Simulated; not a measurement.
# Angle-resolved view of trilayer T-SnSe2, part 2 of 4

Wanted: the bands by layer, the work function or ionisation potential, and valence spectra of trilayer T-SnSe2.

DFT, PBEsol, plane-wave PAW, default files, scalar-relativistic (the session's first sound run).

So far, gap on the k-mesh (eV): step 2 (the crystal that the slab is cut from) 0.648.

### 4. Bands by layer

This is the main run. States are solved along the surface zone's path and weighed by where they lie along the normal, since photoemission sees the top layers.

Contents of input.yaml:

```yaml
crystal:
  lattice:
    - [3.8110000001, 0.0, 0.0]
    - [-1.9055000001, 3.3004228139, 0.0]
    - [0.0, 0.0, 30.327728]
  atoms:
    - { symbol: Se, position: [0.3333333333, 0.6666666667, 0.7400538886] }
    - { symbol: Sn, position: [0.0, 0.0, 0.6880900806] }
    - { symbol: Se, position: [0.6666666667, 0.3333333333, 0.6359646678] }
    - { symbol: Se, position: [0.3333333333, 0.6666666667, 0.5519914999] }
    - { symbol: Sn, position: [0.0, 0.0, 0.5] }
    - { symbol: Se, position: [0.6666666667, 0.3333333333, 0.4480085001] }
    - { symbol: Se, position: [0.3333333333, 0.6666666667, 0.3640353322] }
    - { symbol: Sn, position: [0.0, 0.0, 0.3119099194] }
    - { symbol: Se, position: [0.6666666667, 0.3333333333, 0.2599461114] }
kpoints:
  mp_grid: { grid: [12, 12, 1] }
scf:
  occupations: { method: fermi_dirac, width: 0.02 }
  n_extra_bands: 13
hamiltonian:
  xc: pbesol
  pseudopotentials: { kind: paw }
output:
  forces: true
  write_potential: true
  volumetric_format: []
  efg: { contact_densities: true }
  dos:
    projected: true
    de: 0.05
    e_range: [-30, 12]
    method: { smearing: { sigma: 0.12, scheme: gaussian } }
  eigenstates:
    kpoints:
      - [0.33333333, 0.33333333, 0.0]
      - [0.31666667, 0.31666667, 0.0]
      - [0.3, 0.3, 0.0]
      - [0.28333333, 0.28333333, 0.0]
      - [0.26666667, 0.26666667, 0.0]
      - [0.25, 0.25, 0.0]
      # [... 40 more points ...]
      - [0.36666667, 0.26666667, 0.0]
      - [0.35, 0.3, 0.0]
    e_range: [-8.0, 6.0]
    unfold:
      supercell_matrix: [[1, 0, 0], [0, 1, 0], [0, 0, 1]]
      layers:
        axis: 3
        edges: [0.128054, 0.337972, 0.421973, 0.578027, 0.662027, 0.871946]
```

The run is started by

```sh
> dft run input.yaml --threads 4 --pin off --max-ram 12288MiB --backend cpu --events-out ev --progress --plain --runs-dir out
```

Numbers of over 12 decimals in the logs are rounded to 6 here.

The program printed:

```text
[...]
Crystal: 9 atoms, lattice volume = 381.459 Å³
Basis set: ecut = 420 eV, 7481 PW (Γ), exchange–correlation on 54×54×432 points (8 copies of the dense FFT grid, shifted against one another)
Bands: 82, of which v1, the nominal top of the filled ones, is band 69 counted from 1 (68 counted from 0)
Symmetry: 12 space group operations
[...]
k-points: 19 of 144
[...]
SCF iter   1: F=—  HF=-50397.551652 eV  |F-HF|=—  |Δ(HF+E_count)|=         —  Δρ=1.85e-3  dr2=2.17e-2  ethr=1.77e-3  ⟨swp⟩=7.5  Hψ=6159  notcnv=0  defer=7
[...]
SCF iter   9: F=-50397.541289 eV  HF=-50397.541289 eV  |F-HF|=1.23e-8  |Δ(HF+E_count)|=   1.27e-7  Δρ=1.08e-6  dr2=3.58e-9  ethr=4.24e-11  ⟨swp⟩=9.1  Hψ=9926  notcnv=0
SCF 1 converged in 9 iterations: F = -50397.541289 eV  dr2 = 3.58e-9
[...]
SCF converged after 9 iterations
an eigenvalue changed by more than its tolerance at an iteration that met the thresholds in force, so the SCF went on 1 time: the last check found none over its tolerance
Free energy (F): -50397.541289 eV
[...]
Internal energy: -50397.541289 eV  (E = F + TS)
E sigma→0 (E₀):  -50397.541289 eV
Entropy (-TS):   -0.000000 eV (-0.000 meV/atom)
Fermi energy:    3.007078 eV
[...]
--- Forces (eV/Å), atoms counted from 1 ---
  atom   1  Se     0.00000000     0.00000000     0.08123143
  atom   2  Sn     0.00000000    -0.00000000     0.08411337
  atom   3  Se    -0.00000000    -0.00000000     0.01477316
  atom   4  Se     0.00000000     0.00000000     0.02076890
  atom   5  Sn     0.00000000     0.00000000     0.00000000
  atom   6  Se    -0.00000000    -0.00000000    -0.02076890
  atom   7  Se     0.00000000     0.00000000    -0.01477316
  atom   8  Sn    -0.00000000     0.00000000    -0.08411337
  atom   9  Se    -0.00000000    -0.00000000    -0.08123143
  max |Σ_I F_I| component: 1.39e-17 eV/Å
[...]
atom   1  Se V_zz =    -7.792388   η = 0.0000   by run symmetry: allowed
            electrostatic potential = -4704.901588 V   contact ρ = 262406.826582 e/Å³
  atom   2  Sn V_zz =    +0.097023   η = 0.0000   by run symmetry: allowed
            electrostatic potential = -8164.440698 V   contact ρ = 1234544.740894 e/Å³
  atom   3  Se V_zz =    -5.247096   η = 0.0000   by run symmetry: allowed
            electrostatic potential = -4704.831704 V   contact ρ = 262409.610984 e/Å³
  atom   4  Se V_zz =    -5.379863   η = 0.0000   by run symmetry: allowed
            electrostatic potential = -4704.797299 V   contact ρ = 262409.629572 e/Å³
  atom   5  Sn V_zz =    +0.440412   η = 0.0000   by run symmetry: allowed
            electrostatic potential = -8164.442525 V   contact ρ = 1234548.025819 e/Å³
  atom   6  Se V_zz =    -5.379863   η = 0.0000   by run symmetry: allowed
            electrostatic potential = -4704.797299 V   contact ρ = 262409.629572 e/Å³
  atom   7  Se V_zz =    -5.247096   η = 0.0000   by run symmetry: allowed
            electrostatic potential = -4704.831704 V   contact ρ = 262409.610984 e/Å³
  atom   8  Sn V_zz =    +0.097023   η = 0.0000   by run symmetry: allowed
            electrostatic potential = -8164.440698 V   contact ρ = 1234544.740894 e/Å³
  atom   9  Se V_zz =    -7.792388   η = 0.0000   by run symmetry: allowed
            electrostatic potential = -4704.901588 V   contact ρ = 262406.826582 e/Å³
--- Band table (eV; the first three rows and the last of 19) ---
  k-point 0: bands = [... 65 lower, 2.3317, 2.3317, 2.4225, 2.4225, 3.6776, 4.3936, 5.0171, 5.4309, ... 9 higher]
  k-point 1: bands = [... 65 lower, 2.1827, 2.3953, 2.5085, 2.5692, 4.2758, 4.6681, 4.9815, 5.8367, ... 9 higher]
  k-point 2: bands = [... 65 lower, 2.1196, 2.3947, 2.5645, 2.6718, 4.3427, 4.6975, 4.9981, 6.1645, ... 9 higher]
  k-point 18: bands = [... 65 lower, 1.5534, 1.5534, 2.2726, 2.2726, 3.4899, 4.2220, 4.9454, 7.1221, ... 9 higher]
```

Wall time 36 s (4 threads of Arm Neoverse V1, shared host); peak memory 1.7 GiB.

Numbers from this step:

```yaml
free_energy: -50397.5413 eV
fermi_energy: 3.007 eV
gap_on_the_k_mesh: 0.5101 eV
share_of_occupied_states_in_no_projected_shell: 0.0047 of the occupied states in the window
ionisation_potential_upper_face: 5.702 eV
upper_vacuum_level_less_the_lowest_empty_level_kohn_sham_affinity: 5.225 eV
ionisation_potential_lower_face: 5.702 eV
gap_on_the_path: 0.477 eV
```

A(k,E), total over k along the path and E. Zero: valence-band maximum.

Ten even steps from '0' (0.1 eV⁻¹) to '9' (11.7 eV⁻¹), each cell a mean:
```
222223323310001254333333234222
222223443255555431110111233222
000000013422221222233322310000
000000000132013210000011000000
000000000002320000000000000000
111111233321112221000000000011
111122100011111111111000002111
111000000000100000112221221111
000000000000000000000112100000
111112222245654433321111000111
122221135568996322333334432211
221112443354236642112221222222
221233223420002345421111111222
001222224211111222234444321000
112222232000000022122122333311
444332310000000001210000013345
443332000000000000122110111344
111100000000000000001211112111
000000000011111100000011100000
000000012111111122100000000000
000013321111111111231000000000
113320000000000000002322222111
```
Columns: k along the path (Å⁻¹) from 0 to 2.60; rows upwards: E (eV) from -7.45 to 5.22.

A(k,E), top over k along the path and E. Zero: valence-band maximum.

Values in eV⁻¹, 12 rows by 16 columns, each cell a mean:
```
0.83 0.81 0.93 1.15 0.99 0.94 0.89 0.93 1.19 0.92 0.64 0.69 0.70 0.84 0.97 0.85
0.09 0.14 0.14 0.20 0.68 0.86 0.57 0.68 0.67 0.52 0.52 0.53 0.52 0.40 0.08 0.07
0.15 0.08 0.06 0.08 0.21 0.33 0.69 0.52 0.24 0.11 0.03 0.03 0.04 0.03 0.03 0.13
0.31 0.44 0.53 0.52 0.41 0.43 0.40 0.44 0.40 0.48 0.40 0.18 0.13 0.31 0.48 0.32
0.15 0.10 0.05 0.07 0.13 0.12 0.20 0.13 0.12 0.13 0.27 0.47 0.51 0.32 0.11 0.15
0.43 0.50 0.52 0.53 0.89 1.30 2.06 1.67 0.86 0.79 0.76 0.70 0.74 0.61 0.49 0.42
0.64 0.50 0.68 0.95 0.82 1.15 0.45 0.84 1.36 0.96 0.60 0.51 0.45 0.54 0.62 0.67
0.17 0.53 0.55 0.64 0.89 0.20 0.15 0.16 0.44 0.60 0.79 0.92 0.96 0.86 0.49 0.15
1.26 0.98 0.87 0.63 0.09 0.02 0.02 0.02 0.05 0.37 0.41 0.22 0.16 0.31 0.79 1.24
0.34 0.35 0.22 0.04 0.02 0.03 0.05 0.04 0.03 0.04 0.23 0.47 0.50 0.52 0.46 0.37
0.03 0.03 0.04 0.24 0.49 0.49 0.47 0.48 0.50 0.41 0.09 0.04 0.06 0.05 0.03 0.03
0.30 0.56 0.62 0.39 0.14 0.14 0.14 0.14 0.13 0.22 0.56 0.57 0.48 0.47 0.42 0.28
```
Columns: k along the path (Å⁻¹) from 0 to 2.60; rows upwards: E (eV) from -7.45 to 5.22.

A(k,E), middle over k along the path and E. Zero: valence-band maximum.

Values in eV⁻¹, 12 rows by 16 columns, each cell a mean:
```
0.66 0.64 0.96 1.29 1.21 1.25 0.84 1.04 1.44 1.12 0.95 0.98 0.94 0.94 1.02 0.69
0.13 0.20 0.19 0.30 0.89 1.10 0.97 1.04 0.98 0.63 0.72 0.78 0.81 0.64 0.14 0.11
0.31 0.17 0.08 0.09 0.23 0.61 1.23 0.96 0.39 0.19 0.05 0.05 0.05 0.04 0.05 0.28
0.16 0.48 0.74 0.77 0.64 0.51 0.36 0.46 0.52 0.56 0.52 0.38 0.29 0.53 0.61 0.19
0.39 0.23 0.08 0.14 0.28 0.21 0.28 0.19 0.25 0.28 0.40 0.53 0.62 0.35 0.22 0.38
0.73 0.76 0.80 0.76 1.12 1.97 3.10 2.41 1.41 1.30 1.20 0.97 0.90 0.76 0.69 0.73
0.63 0.50 0.79 1.21 1.25 1.43 0.68 1.27 1.60 0.98 0.67 0.71 0.73 0.81 0.79 0.67
0.28 0.72 0.88 0.96 1.21 0.57 0.29 0.37 0.85 1.07 1.13 1.13 1.18 0.90 0.61 0.24
1.44 1.27 0.98 1.03 0.32 0.03 0.02 0.03 0.13 0.60 0.60 0.52 0.43 0.78 1.22 1.44
0.95 0.81 0.63 0.08 0.04 0.05 0.07 0.06 0.04 0.10 0.47 0.67 0.67 0.72 0.72 0.95
0.04 0.04 0.05 0.22 0.45 0.41 0.36 0.38 0.44 0.38 0.11 0.08 0.16 0.11 0.05 0.04
0.27 0.67 0.81 0.61 0.34 0.35 0.35 0.35 0.34 0.45 0.75 0.72 0.45 0.41 0.34 0.26
```
Columns: k along the path (Å⁻¹) from 0 to 2.60; rows upwards: E (eV) from -7.45 to 5.22.

Peaks of A(k,E) at the labelled points: for each region the eleven nearest the zero at most, each over 6 % of that point's highest, and the highest may be left out; weight and spread sum the levels within three half widths or 0.3 eV, so near peaks share levels. Peaks of the spectral function, the first 40 of 99 rows:

```
point  weight on  E (eV)  A (1/eV)  weight near the peak  rms spread of levels (eV)
    K      total   -4.61     8.526                     2                          0
    K      total   -4.21      10.2                     3                      0.051
    K      total   -3.79     12.11                     3                      0.019
    K      total   -3.47     4.923                     2                      0.147
    K      total   -2.01     8.083                     2                          0
    K      total   -1.21     8.133                     2                          0
    K      total   -0.49     8.094                     2                          0
    K      total    0.73     4.108                     1                          0
    K      total    1.47     4.105                     1                          0
    K      total    2.19      4.08                     1                          0
    K      total    4.37     8.062                     2                          0
    K        top   -4.61     0.987                 0.213                          0
    K        top   -4.21     2.665                 0.704                      0.039
    K        top   -3.79     2.989                 0.757                      0.019
    K        top   -3.47     0.922                 0.449                      0.143
    K        top   -2.01     1.535                 0.378                          0
    K        top   -1.21     2.276                 0.565                          0
    K        top   -0.49     1.268                 0.309                          0
    K        top    0.73     0.607                 0.145                          0
    K        top    1.47     1.214                   0.3                          0
    K        top    2.19     0.752                 0.183                          0
    K        top    4.37     1.718                 0.424                          0
    K     middle   -4.61     4.208                 1.031                          0
    K     middle   -4.11     2.523                 0.601                      0.035
    K     middle   -3.79     3.193                 0.736                      0.004
    K     middle   -3.47      1.83                 0.413                      0.041
    K     middle   -2.01     2.905                 0.725                          0
    K     middle   -1.21     0.561                 0.121                          0
    K     middle   -0.49     3.189                 0.797                          0
    K     middle    0.73      1.72                 0.425                          0
    K     middle    2.19     1.688                  0.42                          0
    K     middle    4.37     2.795                 0.699                          0
    K     middle    5.13     0.611                 0.134                          0
    Γ      total   -2.37     4.094                     1                          0
    Γ      total   -1.47     4.735                     1                          0
    Γ      total   -0.93     13.86                     6                      0.099
    Γ      total   -0.81      13.1                     8                      0.161
    Γ      total   -0.59     13.32                     9                      0.166
    Γ      total   -0.43     16.25                     7                      0.102
    Γ      total    0.93     4.173                     1                          0
```

The DOS has structure finer than the step of the table below, so its rows give means over 2 eV, whole bins alone (the curve runs from -23.3 to 4.93 eV). Peaks (eV: height): total -21.4: 111, -12.0: 13.5; Se 4p -2.9: 5.69, -1.2: 9.15, -0.6: 9.78, 1.5: 3.31; Se 4s -12.0: 12.0; Sn 5p -12.5: 1.31, -2.9: 1.78, 4.1: 4.51; Sn 5s -7.4: 3.65, -6.6: 1.87, 1.5: 1.74, 1.9: 1.52.

Table of DOS by E, zero at the valence-band maximum; means over each step; values in states/eV/cell:

```
E (eV)   total   Se 4p   Se 4s    Sn 5p   Sn 5s    Sn 4d
   -22    15.0  0.0339  0.0242  0.00346  3.8e-4     14.9
   -20  0.0278  2.9e-5       0        0       0   0.0277
   -18       0       0       0        0       0        0
   -16       0       0       0        0       0        0
   -14    1.33  0.0564   0.884    0.159   0.229   8.4e-4
   -12    4.67  0.0660    3.87    0.589   0.116   0.0254
   -10       0       0       0        0       0        0
    -8    1.51   0.535   0.108  0.00180   0.853  0.00129
    -6    1.74   0.686   0.320   0.0807   0.644  0.00102
    -4    4.55    3.08   0.146     1.23  0.0461  0.00541
    -2    6.70    5.44   0.138    0.959  0.0729   0.0138
     0    4.03    3.60  0.0423    0.119   0.184   0.0127
     2    2.51    1.49  0.0315    0.125   0.768  0.00125
```

Sums over each group's atoms; a table of it gives point samples, which can step over narrow peaks. DOS of the group against E, zero at the valence-band maximum; 7 of 15 lines; values in states/eV:

```
E (eV)  other layers: Se 4p  other layers: Se 4s  layer 1: Se 4p  layer 3: Se 4p  layer 2: Sn 5p  other layers: Sn 5p  middle: Sn 5p
   -22                    0                    0               0               0               0                    0              0
   -21              0.00103               1.9e-4          2.9e-4          3.0e-4          8.6e-5               8.6e-5         6.7e-5
   -20                    0                    0               0               0               0                    0              0
   -19                    0                    0               0               0               0                    0              0
   -18                    0                    0               0               0               0                    0              0
   -17                    0                    0               0               0               0                    0              0
   -16                    0                    0               0               0               0                    0              0
   -15                    0                    0               0               0               0                    0              0
   -14               0.0327                0.610         0.00715         0.00694          0.0218               0.0218         0.0425
   -13               0.0816                 1.69          0.0159          0.0220           0.174                0.174          0.232
   -12               0.0835                 6.85          0.0124          0.0226           0.334                0.334          0.259
   -11                    0                    0               0               0               0                    0              0
   -10                    0                    0               0               0               0                    0              0
    -9                    0                    0               0               0               0                    0              0
    -8              0.00232               1.4e-4          2.1e-4          2.7e-4          1.9e-6               1.9e-6              0
    -7                0.732                0.287           0.171           0.187         0.00191              0.00191        0.00194
    -6                0.286                0.214          0.0939          0.0948          2.7e-4               2.7e-4         1.4e-4
    -5                0.968               0.0463           0.119           0.215           0.167                0.167          0.304
    -4                 1.99               0.0964           0.407           0.530           0.403                0.403          0.409
    -3                 3.03                0.123           0.799           0.870           0.561                0.561          0.418
    -2                 3.40               0.0839            1.04           0.628           0.305                0.305          0.217
    -1                 4.42               0.0609            1.44            1.34           0.105                0.105          0.205
     0                 1.00               0.0170           0.143           0.215          0.0120               0.0120        0.00685
     1                 1.29               0.0274           0.309           0.279          0.0311               0.0311         0.0379
     2                 1.63               0.0307           0.434           0.437          0.0562               0.0562         0.0638
     3               0.0328               0.0387         0.00479         0.00869          0.0667               0.0667         0.0835
     4                 1.12                0.387           0.291           0.245            1.28                 1.28           1.40
```

Simulated valence spectra by photon energy, shown to 13 eV, since a deeper line would dwarf them at some energies; the 100 % can be that line's tail at the edge; this run's widths, added to any smearing of the DOS itself: Gaussian 0.3 eV, Lorentzian 0.05 eV plus 0.08 an eV of depth. Intensity against binding energy, zero at the valence-band maximum; values in % of the maximum within 13 eV:

```
binding energy (eV)  21.2 eV  40.8 eV  1486.7 eV  8047.8 eV  9251.7 eV
               -1.0     1.30     2.75       2.55       1.26       1.16
               -0.5     2.45     3.92       3.77       1.89       1.75
                0.0     22.5     21.7       24.1       12.2       11.1
                0.5     94.5     91.9       94.8       47.4       43.0
                1.0     89.1     94.5       88.4       45.3       41.3
                1.5     70.8     75.7       72.3       38.7       35.5
                2.0     61.2     65.3       64.4       35.8       32.9
                2.5     58.0     61.4       63.2       36.9       34.2
                3.0     56.2     59.6       62.4       37.3       34.6
                3.5     46.8     48.8       53.7       32.7       30.5
                4.0     36.6     39.3       43.3       26.9       25.1
                4.5     31.3     34.4       37.9       24.0       22.4
                5.0     18.2     20.7       24.4       16.3       15.4
                5.5     8.23     12.3       16.2       13.7       13.4
                6.0     7.92     14.5       21.3       21.9       21.8
                6.5     11.0     19.6       31.4       34.5       34.5
                7.0     12.5     22.0       35.5       40.2       40.3
                7.5     11.0     19.9       31.4       35.3       35.5
                8.0     4.06     10.1       14.1       14.2       14.2
                8.5     1.70     7.19       8.83       7.65       7.57
                9.0    0.994     6.79       8.00       6.50       6.39
                9.5    0.683     7.14       8.54       7.01       6.90
               10.0    0.510     8.01       10.2       8.88       8.76
               10.5    0.401     9.67       13.6       13.0       12.9
               11.0        -     13.2       21.5       22.9       22.8
               11.5        -     22.0       42.5       49.9       49.8
               12.0        -     35.7       76.2       93.4       93.4
               12.5        -     35.6       76.0       92.9       92.9
```

(Part 2 of 4 ends here.)

[Logs are printed without paths, hosts, clocks, repeated set-up lines and the standing remarks that a program may print on its own settings, such as how far it seeks lower states.]

[Hosts, paths, dates, database ids (printed as entryN), source tags and the programs' standing remarks are cut or masked in the printed files.]

[Maps of the electrostatic potential energy from the program leave out the sawtooth potential of an applied field or a dipole correction, so their vacuum need not be flat; work functions include it.]
